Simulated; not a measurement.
The crystal is SnS2 (P6_3mc).

```cif
data_structure
_symmetry_space_group_name_H-M 'P 1'
_symmetry_Int_Tables_number 1
_cell_length_a 3.6758
_cell_length_b 3.6758
_cell_length_c 12.3389
_cell_angle_alpha 90.000
_cell_angle_beta 90.000
_cell_angle_gamma 120.000
_cell_volume 144.39
loop_
_atom_site_label
_atom_site_type_symbol
_atom_site_fract_x
_atom_site_fract_y
_atom_site_fract_z
_atom_site_occupancy
Sn1 Sn 0.33333 0.66667 0.62501 1
Sn2 Sn 0.66667 0.33333 0.12501 1
S3 S 0.66667 0.33333 0.74340 1
S4 S 0.33333 0.66667 0.24340 1
S5 S 0.00000 0.00000 0.00659 1
S6 S 0.00000 0.00000 0.50659 1
```

The cell and positions are those that the Materials Project relaxed with its own functionals (PBE, PBE+U or r2SCAN), kept fixed. This is not the form that SnS2 usually takes at ambient conditions.

Gaps computed with an electronic-structure code without a self-energy: LDA 1.21 eV, HSE06 2.24 eV and PBE0 2.94 eV.

What gap should G0W0 on LDA give (6×6×2 mesh, 1069 empty bands, screening to 220 eV, PAW set soft_1 files)?

About 2.15 eV: on its mesh the run moves the gap from 1.23 eV by +0.94 eV, and the mesh misses the edges by 0.02 eV. Among the scalar-relativistic levels given, HSE06 is nearest (+0.09 eV). Bands and cutoff are finite, so the gap is not at the basis limit. The miss can reach some tenths of an eV and take either sign; the mesh is an error of its own. The many-body steps are scalar-relativistic: spin-orbit coupling is not in them.

Wall times in the study that this comes from, which may hold more runs than are used here (SnS2, 6 atoms, cutoff 420 eV), all on 1 × NVIDIA H100 80GB HBM3 (shared by up to 3 runs) with 4 threads of AMD EPYC 7R13 (Zen 3), shared host:

| run | level | k-mesh | empty bands | screening cutoff | frequencies | wall time |
| --- | --- | --- | --- | --- | --- | --- |
| SCF and bands | LDA | 12×12×2 | – | – | – | 4.4 s |
| G0W0 | LDA | 6×6×2 | 1069 | 220 eV | contour deformation | 76 s |
| SCF and bands | HSE06 | 6×6×2 | – | – | – | 25 s |
| SCF and bands | PBE0 | 6×6×2 | – | – | – | 21 s |

[Paths, hosts, dates, memory and timing lines, banners, echoed tables and standing remarks are left out of the program output.]

[Logs are printed without paths, hosts, clocks, repeated set-up lines and the standing remarks that a program may print on its own settings, such as how far it seeks lower states.]

[Runs of the session that timed out or met a known fault of the program may be left out.]

[Cells called generated may have been cut or substituted from an entry of the Crystallography Open Database or the Materials Project.]

[Hosts, paths, dates, database ids (printed as entryN), source tags and the programs' standing remarks are cut or masked in the printed files.]
